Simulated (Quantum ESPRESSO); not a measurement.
# LaNiO3: parallel moments in the primitive cell, part 2 of 2

Aim: the moments that LaNiO3 holds when they start parallel.

Quantum ESPRESSO 7.5; PBE; plane waves with GBRV 1.5 PBE potentials, no spin-orbit coupling.

So far: The structure; Run 1 (ferro +).

### 3. Start 2: no spin polarisation

pw.py reads:

```python
from ase import Atoms
from ase.calculators.espresso import Espresso, EspressoProfile

atoms = Atoms(['La', 'Ni', 'O', 'O', 'O'],
    cell=[[3.856999, 0.0, 0.0],
         [0.0, 3.856999, 0.0],
         [0.0, 0.0, 3.856999]],
    scaled_positions=[[0.5, 0.5, 0.5],
         [0.0, 0.0, 0.0],
         [0.5, 0.0, 0.0],
         [0.0, 0.5, 0.0],
         [0.0, 0.0, 0.5]],
    pbc=True)
input_data = {
    'control': {'calculation': 'scf', 'prefix': 'pwscf', 'outdir': './tmp', 'disk_io': 'nowf'},
    'system': {'ecutwfc': 40.0, 'ecutrho': 280.0, 'nbnd': 33, 'occupations': 'smearing', 'smearing': 'fd', 'degauss': 0.00734986},
    'electrons': {'conv_thr': 1e-08, 'electron_maxstep': 150, 'mixing_beta': 0.3},
}
atoms.calc = Espresso(
    profile=EspressoProfile(command='mpirun -n 2 pw.x -nk 2', pseudo_dir='pseudo'),
    pseudopotentials={'La': 'la_pbe_v1.uspp.F.UPF', 'O': 'o_pbe_v1.2.uspp.F.UPF', 'Ni': 'ni_pbe_v1.4.uspp.F.UPF'},
    input_data=input_data,
    kpts=(6, 6, 6),
    koffset=(0, 0, 0))
energy = atoms.get_potential_energy(force_consistent=True)
print(f'free energy: {energy:.6f} eV')
```

espresso.pwi reads:

```
&CONTROL
   calculation      = 'scf'
   outdir           = './tmp'
   prefix           = 'pwscf'
   disk_io          = 'nowf'
   pseudo_dir       = 'pseudo'
/
&SYSTEM
   nbnd             = 33
   ecutwfc          = 40.0
   ecutrho          = 280.0
   occupations      = 'smearing'
   degauss          = 0.00734986
   smearing         = 'fd'
   ntyp             = 3
   nat              = 5
   ibrav            = 0
/
&ELECTRONS
   electron_maxstep = 150
   conv_thr         = 1e-08
   mixing_beta      = 0.3
/
&IONS
/
&CELL
/
&FCP
/
&RISM
/
ATOMIC_SPECIES
La 138.90547 la_pbe_v1.uspp.F.UPF
Ni 58.6934 ni_pbe_v1.4.uspp.F.UPF
O 15.999 o_pbe_v1.2.uspp.F.UPF

K_POINTS automatic
6 6 6  0 0 0

CELL_PARAMETERS angstrom
3.85699900000000 0.00000000000000 0.00000000000000
0.00000000000000 3.85699900000000 0.00000000000000
0.00000000000000 0.00000000000000 3.85699900000000

ATOMIC_POSITIONS angstrom
La 1.9284995000 1.9284995000 1.9284995000  
Ni 0.0000000000 0.0000000000 0.0000000000  
O 1.9284995000 0.0000000000 0.0000000000  
O 0.0000000000 1.9284995000 0.0000000000  
O 0.0000000000 0.0000000000 1.9284995000
```

Run with:

```
$ OMP_NUM_THREADS=1 python3 pw.py > pw.log
```

The log of the run:

```text
[banner, memory and clock lines left out]
free energy: -7389.129661 eV

--- espresso.pwo ---
Program PWSCF v.7.5 starts

Warning: card &CELL ignored
Warning: card &FCP ignored
Warning: card &RISM ignored

     Message from routine setup:
     using ibrav=0 with symmetry is DISCOURAGED, use correct ibrav instead

     bravais-lattice index     =            0
     lattice parameter (alat)  =       7.2887  a.u.
     unit-cell volume          =     387.2088 (a.u.)^3
     number of atoms/cell      =            5
     number of atomic types    =            3
     number of electrons       =        47.00
     number of Kohn-Sham states=           33
     kinetic-energy cutoff     =      40.0000  Ry
     charge density cutoff     =     280.0000  Ry
     scf convergence threshold =      1.0E-08
     mixing beta               =       0.3000
     number of iterations used =            8  plain     mixing
     Exchange-correlation= SLA  PW   PBE  PBE
                           (   1   4   3   4   0   0   0)

     celldm(1)=   7.288672  celldm(2)=   0.000000  celldm(3)=   0.000000
     celldm(4)=   0.000000  celldm(5)=   0.000000  celldm(6)=   0.000000

     crystal axes: (cart. coord. in units of alat)
               a(1) = (   1.000000   0.000000   0.000000 )
               a(2) = (   0.000000   1.000000   0.000000 )
               a(3) = (   0.000000   0.000000   1.000000 )

     reciprocal axes: (cart. coord. in units 2 pi/alat)
               b(1) = (  1.000000  0.000000  0.000000 )
               b(2) = (  0.000000  1.000000  0.000000 )
               b(3) = (  0.000000  0.000000  1.000000 )

     PseudoPot. # 1 for La read from file:
     la_pbe_v1.uspp.F.UPF
     Pseudo is Ultrasoft + core correction, Zval = 11.0

     PseudoPot. # 2 for Ni read from file:
     ni_pbe_v1.4.uspp.F.UPF
     Pseudo is Ultrasoft + core correction, Zval = 18.0

     PseudoPot. # 3 for O  read from file:
     o_pbe_v1.2.uspp.F.UPF
     Pseudo is Ultrasoft + core correction, Zval =  6.0

     atomic species   valence    mass     pseudopotential
     La               11.00   138.90547     La( 1.00)
     Ni               18.00    58.69340     Ni( 1.00)
     O                 6.00    15.99900     O ( 1.00)

     48 Sym. Ops., with inversion, found

   Cartesian axes

     site n.     atom                  positions (alat units)
         1        La     tau(   1) = (   0.5000000   0.5000000   0.5000000  )
         2        Ni     tau(   2) = (   0.0000000   0.0000000   0.0000000  )
         3        O      tau(   3) = (   0.5000000   0.0000000   0.0000000  )
         4        O      tau(   4) = (   0.0000000   0.5000000   0.0000000  )
         5        O      tau(   5) = (   0.0000000   0.0000000   0.5000000  )

     number of k points=    20  Fermi-Dirac smearing, width (Ry)=  0.0073
                       cart. coord. in units 2pi/alat
        k(    1) = (   0.0000000   0.0000000   0.0000000), wk =   0.0092593
        k(    2) = (   0.0000000   0.0000000   0.1666667), wk =   0.0555556
        k(    3) = (   0.0000000   0.0000000   0.3333333), wk =   0.0555556
        k(    4) = (   0.0000000   0.0000000  -0.5000000), wk =   0.0277778
        k(    5) = (   0.0000000   0.1666667   0.1666667), wk =   0.1111111
        [... 15 further k-points ...]

     Dense  grid:    30647 G-vectors     FFT dimensions: (  40,  40,  40)

     Smooth grid:    13205 G-vectors     FFT dimensions: (  30,  30,  30)

     Check: negative core charge=   -0.000007

     Initial potential from superposition of free atoms

     starting charge      44.9679, renormalised to      47.0000

     negative rho (up, down):  7.296E-02 0.000E+00
     Starting wfcs are   45 randomized atomic wfcs

     Self-consistent Calculation

     iteration #  1     ecut=    40.00 Ry     beta= 0.30
     Davidson diagonalization with overlap
     ethr =  1.00E-02,  avg # of iterations =  2.2

     total energy              =    -521.04553867 Ry
     estimated scf accuracy    <      50.34387581 Ry

     iteration #  2     ecut=    40.00 Ry     beta= 0.30
     Davidson diagonalization with overlap
     ethr =  1.00E-02,  avg # of iterations =  4.0

     total energy              =    -544.73499279 Ry
     estimated scf accuracy    <      30.30417551 Ry

     [... further iterations left out ...]

     iteration # 21     ecut=    40.00 Ry     beta= 0.30
     Davidson diagonalization with overlap
     ethr =  1.64E-10,  avg # of iterations =  1.1

     negative rho (up, down):  5.284E-02 0.000E+00

     total energy              =    -543.09106052 Ry
     estimated scf accuracy    <       0.00000004 Ry

     iteration # 22     ecut=    40.00 Ry     beta= 0.30
     Davidson diagonalization with overlap
     ethr =  7.96E-11,  avg # of iterations =  2.0

     negative rho (up, down):  5.284E-02 0.000E+00

     End of self-consistent calculation

     [... lines left out ...]
     the Fermi energy is    13.2080 ev

!    total energy              =    -543.09106052 Ry
     estimated scf accuracy    <          2.5E-09 Ry
     smearing contrib. (-TS)   =      -0.00258540 Ry
     internal energy E=F+TS    =    -543.08847513 Ry

     The total energy is F=E-TS. E is the sum of the following terms:
     one-electron contribution =    -302.06031394 Ry
     hartree contribution      =     182.03267958 Ry
     xc contribution           =    -106.78106675 Ry
     ewald contribution        =    -316.27977401 Ry

     convergence has been achieved in  22 iterations
```

Elapsed: 21 s, on 2 MPI ranks of Intel Xeon 6975P-C (Granite Rapids), shared host; peak memory 0.48 GiB; 42 s of CPU time.

Read from the output:

| Property | Result |
| --- | --- |
| smearing term TS | 0.03518 eV |
| final state | non-magnetic (no spin polarisation) |

### 4. Energies of the orders

An order is kept where moments of 0.15 μB or more survive with the typed signs; meshes match where a doubled cell samples the same k points as the first cell.

Orders:

```tsv
start	final state	typed order kept	energy over the lowest (meV a seeded atom)	largest site moment (μB)	net moment (μB a cell of the first run)	mesh matched	CPU time (s)
ferro +	non-magnetic	no	0.08932	0	0	yes	71.13
no spin polarisation	non-magnetic	-	0	0	0	yes	41.99
```

### 5. What came out

| Quantity | Value |
| --- | --- |
| state found | non-magnetic (from ferro + and no spin polarisation) |
| largest site moment | 0 μB |

The lowest state carries no moment, and no start kept one. No opposed start was run, so this says nothing of the order that the crystal takes. Energies are free energies at an electronic temperature of 1160 K, which lowers moments and differences where the moments are itinerant. No Hubbard term acts here. In such compounds local and semilocal functionals without one often delocalise the d electrons, and can shrink or lose moments and miss the size, sign and order of the couplings. The smearing term is large for its width, so states at the Fermi level are partly filled: at this level the cell is a metal or has a gap of a few widths at most.

[Logs and program files are shortened in this print: banners, set-up blocks, solver, clock and traceback lines can be left out without a mark of their own.]

[Logs are printed without paths, hosts, clocks, repeated set-up lines and the standing remarks that a program may print on its own settings, such as how far it seeks lower states.]

[Hosts, paths, dates, database ids (printed as entryN), source tags and the programs' standing remarks are cut or masked in the printed files.]

[Where a cell is said to come from a database of computed structures, the database is the Materials Project.]
